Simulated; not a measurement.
**CdF2 (model structure) sheet: optical absorption**

Wanted: the polarisability per area and the absorbance of a CdF2 (model structure) sheet. The cell was made here by substitution or stacking, whether or not such a phase is known.

Calculated with an electronic-structure code; DFT, PBE, plane-wave PAW, default files, scalar-relativistic, independent-particle optical response without local fields.

**1. The structure**

The cell holds 3 atoms: 1 Cd and 2 F. Cell: a = 2.960 Å, b = 2.960 Å, c = 28.210 Å, α = 90.0°, β = 90.0°, γ = 60.2°. All Cl replaced by F in a single layer of CdCl2. Vacuum lies along c. The height across the vacuum is the one that the program set for its solve, not the one typed.

Structure file:

```cif
data_structure
_symmetry_space_group_name_H-M 'P 1'
_symmetry_Int_Tables_number 1
_cell_length_a 2.9599
_cell_length_b 2.9597
_cell_length_c 28.2101
_cell_angle_alpha 90.000
_cell_angle_beta 90.000
_cell_angle_gamma 60.219
_cell_volume 214.50
loop_
_atom_site_label
_atom_site_type_symbol
_atom_site_fract_x
_atom_site_fract_y
_atom_site_fract_z
_atom_site_occupancy
Cd1 Cd 0.66717 0.66549 0.33453 1
F2 F 0.00000 0.00000 0.37361 1
F3 F 0.33434 0.33099 0.29544 1
```

**2. Relaxation**

The structure was built or cut out here, so it is relaxed before any spectrum is computed.

This step: DFT, PBE, plane-wave PAW, default files, scalar-relativistic, relaxation.

input.yaml

```yaml
crystal:
  lattice:
    - [2.95993756, 0.0, 0.0]
    - [1.47006705, 2.56882686, 0.0]
    - [0.0, 0.0, 18.87396684]
  atoms:
    - { symbol: Cd, position: [0.66717091, 0.66549302, 0.5] }
    - { symbol: F, position: [0.0, 0.0, 0.55841449] }
    - { symbol: F, position: [0.33434183, 0.33098603, 0.44158551] }
  periodic: [true, true, false]
kpoints:
  mp_grid: { grid: [10, 10, 1] }
scf:
  occupations: { method: fermi_dirac, width: 0.05 }
hamiltonian:
  xc: pbe
  pseudopotentials: { kind: paw }
output:
  forces: true
  stress: true
relax:
  f_tol: 0.02
  max_steps: 50
  cell: {}
```

Started as:

```
$ dft run input.yaml --threads 4 --pin off --max-ram 8192MiB --backend cpu --events-out ev --progress --plain --runs-dir out
```

Numbers of over 12 decimals in the logs are rounded to 6 here.

The log of the run:

```text
Warning: crystal.periodic: the lattice vector that does not repeat stood 0.000° off the slab's normal, 18.874 Å along it as the deck builds it. The run solves the slab on a vector along the normal, 28.210 Å long, with every atom where it was (on the deck's vector they left 16.67 Å outside them, and the widest stretch free of ions among them is 1.10 Å). A fractional position that the run reports is one of the run's ce [...]
crystal.periodic: the lattice vector that does not repeat stood 0.000° off the slab's normal, 18.874 Å along it as the deck builds it. The run solves the slab on a vector along the normal, 28.210 Å long, with every atom where it was (on the deck's vector they left 16.67 Å outside them, and the widest stretch free of ions among them is 1.10 Å). A fractional position that the run reports is one of the run's cell, which [...]
Engine: dft, x86_64-unknown-linux-gnu
Pseudopotentials: kind: paw
Pseudopotential: Cd, paw, valence charge 20, recommended cutoff 420 eV (normal), Cd.paw
Pseudopotential: F, paw, valence charge 7, recommended cutoff 420 eV (normal), F.paw
Functional definition: PBE
  parameter kappa = 0.804
  parameter beta = 0.066725
  exchange = pbe_x(kappa = kappa, mu = beta*pi^2/3)
  correlation = pbe_c(beta = beta)
Crystal: 3 atoms, lattice volume = 214.497 Å³
Basis set: ecut = 420 eV, 4111 PW (Γ), exchange–correlation on 40×40×384 points (8 copies of the dense FFT grid, shifted against one another)
Bands: 21, of which v1, the nominal top of the filled ones, is band 17 counted from 1 (16 counted from 0)
Symmetry: 2 space group operations
Space group: P-1 (ITA 2), of the structure as read, at distance tolerance 6.0e-5 Å
k-points: 52 of 100
Non-local potential: Cd, projectors of the file, l = 0: 3, l = 1: 2, l = 2: 2, l = 3: 1
Non-local potential: F, projectors of the file, l = 0: 2, l = 1: 2, l = 2: 1
PAW form: soft (Blöchl's): semilocal exchange-correlation on the pseudo side does not see the compensation charge
PAW one-centre angular grid: Cd, 590 points (default); XC on 64 Gauss nodes
PAW one-centre angular grid: F, 110 points (default); XC on 64 Gauss nodes
Initial density: superposition of atomic densities (neutral atoms: chi_scale 0, normalization atom), corrected by the library's trained network
Initial wavefunctions: pseudopotential atomic-orbital guess
Functional: x = pbe(κ = 0.804, μ = 0.219515), c = pbe(β = 0.066725)
SCF iter   1: F=—  HF=-9869.712854 eV  |F-HF|=—  |Δ(HF+E_count)|=         —  Δρ=1.87e-3  dr2=1.10e-2  ethr=1.77e-3  ⟨swp⟩=12.0  Hψ=8621  notcnv=0
preconditioner: auto → Resta (q_TF=auto, 2.007 Å⁻¹)  ε∞=1.6  [insulator: Δε(μ)=4.263 eV  Ē_g=16.601 eV  σ=0.050 eV  W_gap=1.00  n_scr=18 (ndim 8)  ℏωp=12.9 eV  f_vac=0.827  D(μ)=0.00/eV (n_scr^D=0)  ε∞_Penn≈1.6  vacuum switching on, ρ_ref=2.0e-2 e/Å³]
SCF iter   2: F=—  HF=-9869.708986 eV  |F-HF|=—  |Δ(HF+E_count)|=   3.87e-3  Δρ=8.16e-4  dr2=1.81e-3  ethr=3.24e-5  ⟨swp⟩=4.2  Hψ=3303  notcnv=0
SCF iter   3: F=—  HF=-9869.708509 eV  |F-HF|=—  |Δ(HF+E_count)|=   4.77e-4  Δρ=3.36e-4  dr2=3.74e-4  ethr=5.34e-6  ⟨swp⟩=3.6  Hψ=2636  notcnv=0
SCF iter   4: F=—  HF=-9869.708718 eV  |F-HF|=—  |Δ(HF+E_count)|=   2.09e-4  Δρ=5.90e-5  dr2=9.99e-6  ethr=1.10e-6  ⟨swp⟩=4.4  Hψ=2386  notcnv=0
SCF iter   5: F=—  HF=-9869.708810 eV  |F-HF|=—  |Δ(HF+E_count)|=   9.25e-5  Δρ=2.27e-5  dr2=6.90e-7  ethr=2.94e-8  ⟨swp⟩=3.7  Hψ=3112  notcnv=0
SCF iter   6: F=-9869.708811 eV  HF=-9869.708811 eV  |F-HF|=3.22e-7  |Δ(HF+E_count)|=   7.87e-7  Δρ=5.39e-6  dr2=4.37e-8  ethr=2.94e-10  ⟨swp⟩=7.7  Hψ=5786  notcnv=0
SCF 1 converged in 6 iterations: F = -9869.708811 eV  dr2 = 4.37e-8
  greatest PAW one-centre occupation: 1.001 electrons in one spin orbital (limit 2), on the Cd atom at site 0 (counted from 0), in its partial waves of l = 1
relax step   1: F+E_penalty+E_count = -9869.70881122 eV  Δ(F+E_penalty+E_count) = +0.000e0 eV  max|allowed force component| = 3.866e0 eV/Å  Δτ_max = 0.0000 Å  P = +32.823 N/m  Ω = 214.497 Å³  fix = [c, alpha, beta]  reactions: c +0.000 N/m; alpha +0.000, beta +0.000 N/m/rad  (6 SCF iters, dr2 threshold 1.00e-7 eV, accepted)
Crystal: 3 atoms, lattice volume = 235.833 Å³
Basis set: ecut = 420 eV, 4607 PW (Γ), exchange–correlation on 40×40×384 points (8 copies of the dense FFT grid, shifted against one another)
Initial density: handed on by an earlier stage of this run
Initial wavefunctions: those handed on with the density
iter 1 solved again at ethr=4.13e-4 eV; its pass at ethr=3.10e-3 eV (dr2=1.40e-1 eV) is discarded
SCF iter   1: F=—  HF=-9871.196109 eV  |F-HF|=—  |Δ(HF+E_count)|=         —  Δρ=9.34e-3  dr2=1.41e-1  ethr=4.13e-4  ⟨swp⟩=2.1  Hψ=8639  notcnv=0
preconditioner: auto → none  [insulator: Δε(μ)=3.887 eV  Ē_g=15.600 eV  σ=0.050 eV  W_gap=1.00  n_scr=16 (ndim 8)  ℏωp=12.3 eV  f_vac=0.826  D(μ)=0.00/eV (n_scr^D=0)  ε∞_Penn≈1.6]
SCF iter   2: F=—  HF=-9871.147442 eV  |F-HF|=—  |Δ(HF+E_count)|=   4.87e-2  Δρ=2.77e-3  dr2=1.04e-2  ethr=4.13e-4  ⟨swp⟩=4.0  Hψ=2404  notcnv=0  defer=1
SCF iter   3: F=—  HF=-9871.145004 eV  |F-HF|=—  |Δ(HF+E_count)|=   2.44e-3  Δρ=1.13e-3  dr2=1.51e-3  ethr=3.05e-5  ⟨swp⟩=3.1  Hψ=2384  notcnv=0
SCF iter   4: F=—  HF=-9871.144998 eV  |F-HF|=—  |Δ(HF+E_count)|=   6.40e-6  Δρ=4.20e-4  dr2=1.80e-4  ethr=4.44e-6  ⟨swp⟩=3.2  Hψ=2162  notcnv=0
SCF iter   5: F=—  HF=-9871.145192 eV  |F-HF|=—  |Δ(HF+E_count)|=   1.94e-4  Δρ=1.62e-4  dr2=2.53e-5  ethr=5.30e-7  ⟨swp⟩=3.2  Hψ=2362  notcnv=0
SCF iter   6: F=—  HF=-9871.145209 eV  |F-HF|=—  |Δ(HF+E_count)|=   1.75e-5  Δρ=2.46e-5  dr2=6.40e-7  ethr=7.45e-8  ⟨swp⟩=3.3  Hψ=2414  notcnv=0
SCF iter   7: F=-9871.145210 eV  HF=-9871.145210 eV  |F-HF|=4.56e-9  |Δ(HF+E_count)|=   9.27e-7  Δρ=2.24e-6  dr2=6.73e-9  ethr=8.82e-10  ⟨swp⟩=6.8  Hψ=5208  notcnv=0
SCF 2 converged in 7 iterations: F = -9871.145210 eV  dr2 = 6.73e-9
relax step   2: F+E_penalty+E_count = -9871.14521032 eV  Δ(F+E_penalty+E_count) = -1.436e0 eV  max|allowed force component| = 1.040e0 eV/Å  Δτ_max = 0.0891 Å  P = +12.953 N/m  Ω = 235.833 Å³  energy of the carried Pulay correction = -1.420e-2 eV  fix = [c, alpha, beta]  reactions: c +0.000 N/m; alpha -0.000, beta +0.000 N/m/rad  (7 SCF iters, dr2 threshold 3.00e-7 eV, accepted)
Crystal: 3 atoms, lattice volume = 258.269 Å³
Basis set: ecut = 420 eV, 5131 PW (Γ), exchange–correlation on 40×40×384 points (8 copies of the dense FFT grid, shifted against one another)
iter 1 solved again at ethr=8.84e-5 eV; its pass at ethr=3.10e-3 eV (dr2=3.00e-2 eV) is discarded
[...]
[... from here on, the SCF cycles and remarks between the steps are left out ...]
relax step   4: F+E_penalty+E_count = -9871.53729182 eV  Δ(F+E_penalty+E_count) = -1.607e-2 eV  max|allowed force component| = 1.848e-2 eV/Å  Δτ_max = 0.0649 Å  P = -2.826 N/m  Ω = 282.087 Å³  energy of the carried Pulay correction = -4.082e-2 eV  fix = [c, alpha, beta]  reactions: c +0.000 N/m; alpha +0.000, beta -0.000 N/m/rad  (6 SCF iters, dr2 threshold 3.00e-7 eV, accepted)
relax step   5: F+E_penalty+E_count = -9871.57366360 eV  Δ(F+E_penalty+E_count) = -3.637e-2 eV  max|allowed force component| = 2.460e-2 eV/Å  Δτ_max = 0.0387 Å  P = +0.269 N/m  Ω = 271.199 Å³  energy of the carried Pulay correction = -3.501e-2 eV  fix = [c, alpha, beta]  reactions: c +0.000 N/m; alpha -0.000, beta +0.000 N/m/rad  (6 SCF iters, dr2 threshold 3.00e-7 eV, accepted)
relax step   6: F+E_penalty+E_count = -9871.57353798 eV  Δ(F+E_penalty+E_count) = +1.256e-4 eV  max|allowed force component| = 3.424e-3 eV/Å  Δτ_max = 0.0012 Å  P = +0.002 N/m  Ω = 271.820 Å³  energy of the carried Pulay correction = -3.534e-2 eV  fix = [c, alpha, beta]  reactions: c -0.000 N/m; alpha -0.000, beta +0.000 N/m/rad  (4 SCF iters, dr2 threshold 1.34e-7 eV, accepted)
relax step   7: F+E_penalty+E_count = -9871.79950596 eV  Δ(F+E_penalty+E_count) = -2.260e-1 eV  max|allowed force component| = 5.227e-3 eV/Å  Δτ_max = 0.0000 Å  P = +4.066 N/m  Ω = 271.820 Å³  fix = [c, alpha, beta]  reactions: c +0.000 N/m; alpha -0.000, beta +0.000 N/m/rad  stress off target by 4.10e0 N/m on what of the cell is left free  SCF on the basis re-selected at this cell (its energy is not comparable with the rows above)  (9 SCF iters)
relax step   8: F+E_penalty+E_count = -9871.88691987 eV  Δ(F+E_penalty+E_count) = -8.741e-2 eV  max|allowed force component| = 1.113e-2 eV/Å  Δτ_max = 0.0552 Å  P = +2.255 N/m  Ω = 285.781 Å³  energy of the carried Pulay correction = -1.029e-2 eV  fix = [c, alpha, beta]  reactions: c -0.000 N/m; alpha -0.000, beta +0.000 N/m/rad  (7 SCF iters, dr2 threshold 3.00e-7 eV, accepted)
relax step   9: F+E_penalty+E_count = -9871.91107772 eV  Δ(F+E_penalty+E_count) = -2.416e-2 eV  max|allowed force component| = 1.192e-2 eV/Å  Δτ_max = 0.0812 Å  P = -0.163 N/m  Ω = 305.785 Å³  energy of the carried Pulay correction = -3.389e-2 eV  fix = [c, alpha, beta]  reactions: c -0.000 N/m; alpha +0.000, beta -0.000 N/m/rad  (7 SCF iters, dr2 threshold 3.00e-7 eV, accepted)
relax step  10: F+E_penalty+E_count = -9871.91368508 eV  Δ(F+E_penalty+E_count) = -2.607e-3 eV  max|allowed force component| = 1.458e-3 eV/Å  Δτ_max = 0.0082 Å  P = +0.037 N/m  Ω = 304.070 Å³  energy of the carried Pulay correction = -3.163e-2 eV  fix = [c, alpha, beta]  reactions: c -0.000 N/m; alpha -0.000, beta +0.000 N/m/rad  (6 SCF iters, dr2 threshold 5.15e-8 eV, accepted)
relax step  11: F+E_penalty+E_count = -9871.95426995 eV  Δ(F+E_penalty+E_count) = -4.058e-2 eV  max|allowed force component| = 3.459e-3 eV/Å  Δτ_max = 0.0000 Å  P = +0.438 N/m  Ω = 304.070 Å³  fix = [c, alpha, beta]  reactions: c +0.000 N/m; alpha -0.000, beta +0.000 N/m/rad  stress off target by 4.45e-1 N/m on what of the cell is left free  SCF on the basis re-selected at this cell (its energy is not comparable with the rows above)  (8 SCF iters)
relax step  12: F+E_penalty+E_count = -9871.95441587 eV  Δ(F+E_penalty+E_count) = -1.459e-4 eV  max|allowed force component| = 5.476e-3 eV/Å  Δτ_max = 0.0101 Å  P = +0.090 N/m  Ω = 307.191 Å³  energy of the carried Pulay correction = -1.696e-3 eV  fix = [c, alpha, beta]  reactions: c -0.000 N/m; alpha -0.000, beta +0.000 N/m/rad  (7 SCF iters, dr2 threshold 3.00e-7 eV, accepted)
relax step  13: F+E_penalty+E_count = -9871.95396167 eV  Δ(F+E_penalty+E_count) = +4.542e-4 eV  max|allowed force component| = 2.806e-3 eV/Å  Δτ_max = 0.0052 Å  P = +0.015 N/m  Ω = 308.209 Å³  energy of the carried Pulay correction = -2.282e-3 eV  fix = [c, alpha, beta]  reactions: c -0.000 N/m; alpha -0.000, beta +0.000 N/m/rad  (6 SCF iters, dr2 threshold 1.45e-8 eV, accepted)
iter 1 solved again at ethr=7.99e-7 eV; its pass at ethr=3.10e-3 eV (dr2=2.72e-4 eV) is discarded
SCF iter   1: F=—  HF=-9871.956019 eV  |F-HF|=—  |Δ(HF+E_count)|=         —  Δρ=6.05e-5  dr2=1.62e-6  ethr=7.99e-7  ⟨swp⟩=4.3  Hψ=11052  notcnv=0
preconditioner: auto → none  [insulator: Δε(μ)=3.872 eV  Ē_g=14.493 eV  σ=0.050 eV  W_gap=1.00  n_scr=16 (ndim 8)  ℏωp=10.8 eV  f_vac=0.838  D(μ)=0.00/eV (n_scr^D=0)  ε∞_Penn≈1.6]
SCF iter   2: F=—  HF=-9871.956240 eV  |F-HF|=—  |Δ(HF+E_count)|=   2.21e-4  Δρ=2.67e-5  dr2=6.95e-7  ethr=4.75e-9  ⟨swp⟩=3.2  Hψ=2410  notcnv=0
SCF iter   3: F=—  HF=-9871.956294 eV  |F-HF|=—  |Δ(HF+E_count)|=   5.33e-5  Δρ=1.59e-5  dr2=1.84e-7  ethr=2.04e-9  ⟨swp⟩=2.7  Hψ=1869  notcnv=0
SCF iter   4: F=—  HF=-9871.956322 eV  |F-HF|=—  |Δ(HF+E_count)|=   2.82e-5  Δρ=1.59e-6  dr2=2.20e-9  ethr=5.41e-10  ⟨swp⟩=2.8  Hψ=2162  notcnv=0
SCF iter   5: F=—  HF=-9871.956323 eV  |F-HF|=—  |Δ(HF+E_count)|=   9.34e-7  Δρ=2.81e-7  dr2=1.24e-10  ethr=6.47e-12  ⟨swp⟩=3.4  Hψ=2489  notcnv=0
SCF iter   6: F=-9871.956323 eV  HF=-9871.956323 eV  |F-HF|=2.73e-11  |Δ(HF+E_count)|=   5.37e-8  Δρ=4.22e-8  dr2=2.60e-12  ethr=1.00e-12  ⟨swp⟩=9.2  Hψ=6656  notcnv=0
SCF 14 converged in 6 iterations: F = -9871.956323 eV  dr2 = 2.60e-12
relax step  14: F+E_penalty+E_count = -9871.95632272 eV  Δ(F+E_penalty+E_count) = -2.361e-3 eV  max|allowed force component| = 3.085e-3 eV/Å  Δτ_max = 0.0000 Å  P = +0.033 N/m  Ω = 308.209 Å³  fix = [c, alpha, beta]  reactions: c -0.000 N/m; alpha -0.000, beta +0.000 N/m/rad  stress off target by 3.47e-2 N/m on what of the cell is left free  SCF on the basis re-selected at this cell (its energy is not comparable with the rows above)  (6 SCF iters)
basis re-selected at this cell: Δ(F+E_penalty+E_count) = -2.361e-3 eV, ΔP = +0.018 N/m vs the last step (what re-selecting the basis moved, of the pressure what is left beyond the Pulay correction that the steps carried, after the strain that the cell walked since its last selection, with what the two solves' SCF thresholds leave and, on support functions, any second-order correction that the steps lacked; it is no m [...]
SCF converged after 6 iterations
Free energy (F): -9871.956323 eV
Harris-Foulkes:  -9871.956323 eV  (|F-HF|=2.73e-11)
Internal energy: -9871.956323 eV  (E = F + TS)
E sigma→0 (E₀):  -9871.956323 eV
Fermi energy:    -6.777131 eV
--- Per-component energies (eV) ---
  E_band       = -994.727286
  E_kinetic    = 916.389960
  E_local      = -63335.515254  (includes V_loc(G=0)·N_el)
  E_nonlocal   = 183.628294
  E_hartree    = 31170.814978
  E_xc         = -334.593328
  E_vxc        = -423.775211  (∫ρ·V_xc dr)
  E_paw        = -4487.244027  (= ΣΔE_a)
  E_vpaw       = -677.089010  (= ΣTr[D̂ρ^β])
  E_aug_tail   = 0.004128  (compensation charges beyond the density's cutoff)
  E_ewald      = 26014.558927
  E_smearing   = -0.000000  (= −TS)
  E_closure    = -0.000000  (closes the sum)
  Σ components = -9871.956323   (vs F -9871.956323, Δ=0.00e0)
--- Forces (eV/Å), atoms counted from 1 ---
  atom   1  Cd     0.00000000     0.00000000     0.00000000
  atom   2  F      0.00009424     0.00005723     0.00308527
  atom   3  F     -0.00009424    -0.00005723    -0.00308527
  max |Σ_I F_I| component: 0.00e0 eV/Å
--- 2D stress c σ (N/m, compression-positive) ---
        0.034525       0.000702      -0.000000
        0.000702       0.030823       0.000000
       -0.000000       0.000000       0.000000
  P = ½ c Tr σ = 0.0327 N/m
--- Relaxed structure (11 steps of the walk, 11 accepted, 3 SCFs on fresh bases) ---
  F+E_penalty+E_count = -9871.95632272 eV   max|allowed force component| = 3.085e-3 eV/Å   (the final SCF, on the basis selected at the relaxed cell)
  cell:  # Å, volume = 308.2091 Å³
    - [3.551610, 0.00676786, 0]
    - [1.769798, 3.079584, 0]
    - [0, 0, 28.210053]
  atoms:
    - { symbol: Cd, position: [0.667171, 0.665493, 0.334526] }
    - { symbol: F, position: [0.000497703, -0.00116936, 0.369782] }
    - { symbol: F, position: [0.333844, 0.332155, 0.299269] }
```

The job ended after 16 s (4 threads of AMD EPYC 9R45, shared host; peak memory 0.78 GiB).

With the open boundary the program solves in a cell lengthened to 28.2 Å along the normal; volumes below are of that cell.

Relaxation path:

```tsv
step	energy less that of the first step (eV)	largest force component (eV/Å)	volume (Å³)
1	0.0000	3.8660	214.50
2	-1.4364	1.0395	235.83
3	-1.8124	0.2664	258.27
4	-1.8285	0.0185	282.09
5	-1.8649	0.0246	271.20
6	-1.8647	0.0034	271.82
7*	-2.0907	0.0052	271.82
8	-2.1781	0.0111	285.78
9	-2.2023	0.0119	305.79
10	-2.2049	0.0015	304.07
11*	-2.2455	0.0035	304.07
12	-2.2456	0.0055	307.19
13	-2.2452	0.0028	308.21
14*	-2.2475	0.0031	308.21
```

Relaxation steps marked * repeat the geometry before them on a plane-wave basis chosen anew for their cell, so energy and pressure can jump there.

The run keeps the 2 symmetry operations that it works with, so distortions that break them were not tested.

```tsv
cell as run	before	after	change
a (Å)	2.960	3.552	+20.0 %
b (Å)	2.960	3.552	+20.0 %
γ (°)	60.22	60.01	-0.4 %
```

The atoms that moved most (Å, along periodic axes as changes of fractional coordinates times the final cell, across vacuum about the mean position):

```tsv
atom	dx	dy	dz	length
F3	0.000	0.004	0.108	0.108
F2	0.000	-0.004	-0.108	0.108
```

Final coordinates:

```cif
data_structure
_symmetry_space_group_name_H-M 'P 1'
_symmetry_Int_Tables_number 1
_cell_length_a 3.5516
_cell_length_b 3.5519
_cell_length_c 28.2101
_cell_angle_alpha 90.000
_cell_angle_beta 90.000
_cell_angle_gamma 60.005
_cell_volume 308.21
loop_
_atom_site_label
_atom_site_type_symbol
_atom_site_fract_x
_atom_site_fract_y
_atom_site_fract_z
_atom_site_occupancy
Cd1 Cd 0.66717 0.66549 0.33453 1
F2 F 0.00050 0.99883 0.36978 1
F3 F 0.33384 0.33216 0.29927 1
```

The relaxation ends with a largest force component of 0.0031 eV/Å.

[end of part 1 of 2]

[Logs are printed without paths, hosts, clocks, repeated set-up lines and the standing remarks that a program may print on its own settings, such as how far it seeks lower states.]

[Hosts, paths, dates, database ids (printed as entryN), source tags and the programs' standing remarks are cut or masked in the printed files.]
